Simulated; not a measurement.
**Functionals, potentials and the resistivity of SrVO3 (Pm-3m)**

Aim: compare λ and ρ(T) of SrVO3 (Pm-3m) across functionals, potentials and cells.

Method: DFT PBE, scalar-relativistic, plane waves, PAW; PAW set soft_1, in the first sound run; inputs show where later runs differ.

**Measured values to reproduce.**

For SrVO3 (polycrystalline), “Band-width control in a perovskite-type 3d1 correlated metal Ca1-xSrxVO3. I. Evolution of the electronic properties and effective mass” (1998, arxiv:cond-mat/9801073) gives, by heat-pulse calorimetry, fit of C/T against T^2 below 14 K: Sommerfeld coefficient γ (electronic specific heat coefficient per mole formula unit, x=1) 8.182 mJ/(mol K²).

### Step 1. Set-up

Symmetry: Pm-3m, No. 221, cubic system. Conventional cell: a = 3.841 Å, b = 3.841 Å, c = 3.841 Å, α = 90.00°, β = 90.00°, γ = 90.00°. Nearest to Sr lie 12 O at 2.72 Å. V has 6 O at 1.92 Å nearest. O has 2 V at 1.92 Å and 4 Sr at 2.72 Å nearest. Farther neighbours and most contacts between anions are not listed.

### Step 2. Relaxation

The structure is brought to rest under this functional.

input.yaml reads:

```yaml
crystal:
  lattice:
    - [3.8409, 0.0, 0.0]
    - [0.0, 3.8409, 0.0]
    - [0.0, 0.0, 3.8409]
  atoms:
    - { symbol: Sr, position: [0.5, 0.5, 0.5] }
    - { symbol: V, position: [0.0, 0.0, 0.0], spin: 0.42 }
    - { symbol: O, position: [0.5, 0.0, 0.0] }
    - { symbol: O, position: [0.0, 0.5, 0.0] }
    - { symbol: O, position: [0.0, 0.0, 0.5] }
kpoints:
  mp_grid: { grid: [6, 6, 6] }
hamiltonian:
  xc: pbe
  pseudopotentials: { kind: paw, paw: { folder: soft_1 } }
scf:
  occupations: { method: gaussian, width: 0.1 }
output:
  forces: true
  stress: true
  eigenvalues: true
  populations: true
magnetization:
  spin_polarized: true
relax:
  adjacent_minimum: "off"
  f_tol: 0.005
  max_steps: 80
  cell: { stress_tol: 0.05 }
```

On the command line:

```console
$ dft run input.yaml --threads 8 --pin off --max-ram 20480MiB --backend cpu --events-out ev --progress --plain --runs-dir out
```

Numbers of over 12 decimals in the logs are rounded to 6 here.

Log:

```text
[the first part of the log is left out]
  atom   4  O      0.00000000    -0.00000000    -0.00000000
  atom   5  O      0.00000000    -0.00000000    -0.00000000
  max |Σ_I F_I| component: 8.30e-29 eV/Å
--- Stress (GPa, compression-positive) ---
        0.002708      -0.000000      -0.000000
       -0.000000       0.002708       0.000000
       -0.000000       0.000000       0.002708
  P = ⅓ Tr σ = 0.0027 GPa (0.027 kbar)
--- Band table (eV; the first three rows and the last of 40) ---
  k-point 0 ↑: bands = ["-53.8092", "-27.6334", "-27.6334", "-27.6334", "-22.2399", "-7.4031", "-6.2330", "-6.2330", "-4.2448", "-4.2448", "-4.2448", "7.1149", "7.1149", "7.1149", "9.0667", "9.0667", "9.0667", "9.8887", "9.8887", "9.8887", "11.0777", "11.0777", "11.0777", "13.3920", "13.3920", "15.8768"]
  k-point 1 ↑: bands = ["-53.8091", "-27.6409", "-27.6330", "-27.6330", "-22.2325", "-7.4107", "-6.2656", "-6.2223", "-4.2301", "-4.2301", "-4.0702", "6.7394", "7.1022", "7.1022", "8.6416", "8.6416", "8.8336", "9.1100", "9.6955", "9.6955", "11.1038", "11.7255", "11.7255", "13.3963", "14.1920", "16.3322"]
  k-point 2 ↑: bands = ["-53.8090", "-27.6558", "-27.6322", "-27.6322", "-22.2176", "-7.4995", "-6.2010", "-6.1862", "-4.2005", "-4.2005", "-3.7792", "5.9865", "7.0935", "7.0935", "7.9955", "7.9955", "8.1163", "8.4254", "9.5186", "9.5186", "11.1571", "12.6144", "12.6144", "13.4024", "15.2519", "17.3224"]
  k-point 19 ↓: bands = ["-53.3023", "-27.1644", "-27.1644", "-27.1644", "-22.1666", "-6.0572", "-6.0572", "-6.0572", "-4.5408", "-4.5408", "-4.5408", "5.1677", "5.8992", "5.8992", "6.4898", "6.4898", "6.4898", "10.2593", "10.2593", "10.2593", "14.0383", "14.0383", "14.0383", "17.4983", "17.4983", "17.4983"]
--- Relaxed structure (4 steps of the walk, 4 accepted, 2 SCFs on fresh bases) ---
  F+E_penalty+E_count = -8165.28596871 eV   max|allowed force component| = 5.283e-29 eV/Å   (the final SCF, on the basis selected at the relaxed cell)
  cell:  # Å, volume = 57.5464 Å³
    - [3.860759, 0, 0]
    - [0, 3.860759, 0]
    - [0, 0, 3.860759]
  atoms:
    - { symbol: Sr, position: [0.500000, 0.500000, 0.500000] }
    - { symbol: V, position: [0, 0, 0] }
    - { symbol: O, position: [0.500000, 0, 0] }
    - { symbol: O, position: [0, 0.500000, 0] }
    - { symbol: O, position: [0, 0, 0.500000] }
--- Löwdin populations: 5 sites ---
  site symbol       q [e]    m [muB]
     0     Sr      8.2556     0.0004
     1      V     11.7642     0.5146
     2      O      6.8833    -0.0082
     3      O      6.8833    -0.0082
     4      O      6.8833    -0.0082
  spilling = 0.008057 (of n_electrons = 41.000000)
```

The job ended after 8.3 s (8 threads of Intel Xeon at 2.70GHz, shared host; peak memory 0.46 GiB; 40 s of CPU time).

Step by step:

```csv
step,energy less that of the first step (eV),largest force component (eV/Å),pressure (GPa),volume (Å³)
1,0.0000,0.0000,2.89,56.66
2,-0.0054,0.0000,0.52,57.36
3,-0.0052,0.0000,0.01,57.52
4,-0.0078,0.0000,0.09,57.52
5,-0.0078,0.0000,0.00,57.55
6,-0.0079,0.0000,0.00,57.55
```

The log counts 2 steps on a newly chosen plane-wave basis, not all of them marked here; energy and pressure can jump at such steps.

```
conventional cell, symmetrised  before  after  change
                         a (Å)   3.841  3.861  +0.5 %
                         b (Å)   3.841  3.861  +0.5 %
                         c (Å)   3.841  3.861  +0.5 %
              volume (Å³/atom)   11.33  11.51  +1.6 %
```

This step gave:

```
magnetization          : 0.4965 μB
absolute magnetization : 0.5322 μB
site moments           : 8.72e-4, 0.3840, -0.005070, -0.005070, -0.005070 μB
pressure               : 0.002708 GPa
volume per atom        : 11.51 Å³/atom
metallic on mesh       : yes
gap on the k-mesh      : 0 eV
```

The largest force is now zero by symmetry and the largest stress component 0.0027 GPa.

### Step 3. Tight relaxation (LDA, PAW)

The cell is relaxed at this level, with tight thresholds.

This step: DFT LDA, scalar-relativistic, plane waves, PAW; PAW set soft_1.

input.yaml reads:

```yaml
crystal:
  lattice:
    - [3.8607585925, 0.0, 0.0]
    - [0.0, 3.8607585925, 0.0]
    - [0.0, 0.0, 3.8607585925]
  atoms:
    - { symbol: Sr, position: [0.5, 0.5, 0.5] }
    - { symbol: V, position: [0.0, 0.0, 0.0], spin: 0.42 }
    - { symbol: O, position: [0.5, 0.0, 0.0] }
    - { symbol: O, position: [0.0, 0.5, 0.0] }
    - { symbol: O, position: [0.0, 0.0, 0.5] }
kpoints:
  mp_grid: { grid: [8, 8, 8] }
hamiltonian:
  xc: lda
  pseudopotentials: { kind: paw, paw: { folder: soft_1 }, xc_functional: pbe }
scf:
  occupations: { method: gaussian, width: 0.15 }
output:
  forces: true
  stress: true
  eigenvalues: true
  populations: true
magnetization:
  spin_polarized: true
relax:
  adjacent_minimum: "off"
  f_tol: 0.001
  max_steps: 60
  cell: { stress_tol: 0.01 }
```

Log:

```text
[the first part of the log is left out]
  atom   4  O     -0.00000000    -0.00000000     0.00000000
  atom   5  O     -0.00000000     0.00000000    -0.00000000
  max |Σ_I F_I| component: 1.47e-30 eV/Å
--- Stress (GPa, compression-positive) ---
       -0.006199      -0.000000       0.000000
       -0.000000      -0.006199       0.000000
        0.000000       0.000000      -0.006199
  P = ⅓ Tr σ = -0.0062 GPa (-0.062 kbar)
--- Band table (eV; the first three rows and the last of 70) ---
[...]
--- Relaxed structure (5 steps of the walk, 5 accepted, 2 SCFs on fresh bases) ---
[...]
cell:  # Å, volume = 53.7453 Å³
    - [3.773812, 0, 0]
    - [0, 3.773812, 0]
    - [0, 0, 3.773812]
  atoms:
    - { symbol: Sr, position: [0.5, 0.5, 0.5] }
    - { symbol: V, position: [0, 0, 0] }
    - { symbol: O, position: [0.5, 0, 0] }
    - { symbol: O, position: [0, 0.5, 0] }
    - { symbol: O, position: [0, 0, 0.5] }
--- Löwdin populations: 5 sites ---
  site symbol       q [e]    m [muB]
     0     Sr      8.2549     0.0000
     1      V     11.8361     0.0000
     2      O      6.8508     0.0000
     3      O      6.8508     0.0000
     4      O      6.8508     0.0000
  spilling = 0.008698 (of n_electrons = 41.000000)
```

Run time: 14 s. Hardware: 8 threads; peak memory 0.51 GiB; 76 s of CPU time.

The steps of the relaxation:

```csv
step,energy less that of the first step (eV),largest force component (eV/Å),pressure (GPa),volume (Å³)
1,0.0000,0.0000,-12.82,57.55
2,-0.1675,0.0000,-1.97,54.32
3,-0.1728,0.0000,0.23,53.77
4,-0.1726,0.0000,0.00,53.83
5,-0.1619,0.0000,-0.33,53.83
6,-0.1624,0.0000,0.00,53.75
7,-0.1619,0.0000,-0.01,53.75
```

The log counts 2 steps on a newly chosen plane-wave basis, not all of them marked here; energy and pressure can jump at such steps.

```csv
"conventional cell, symmetrised",before,after,change
a (Å),3.861,3.774,-2.3 %
b (Å),3.861,3.774,-2.3 %
c (Å),3.861,3.774,-2.3 %
volume (Å³/atom),11.51,10.75,-6.6 %
```

This step gave:

* pressure: -0.006199 GPa
* volume per atom: 10.75 Å³/atom

The largest force is now zero by symmetry and the largest stress component 0.0062 GPa, small enough for phonons.

(Part 1 of 5 ends here.)

[Logs are printed without paths, hosts, clocks, repeated set-up lines and the standing remarks that a program may print on its own settings, such as how far it seeks lower states.]

[Hosts, paths, dates, database ids (printed as entryN), source tags and the programs' standing remarks are cut or masked in the printed files.]
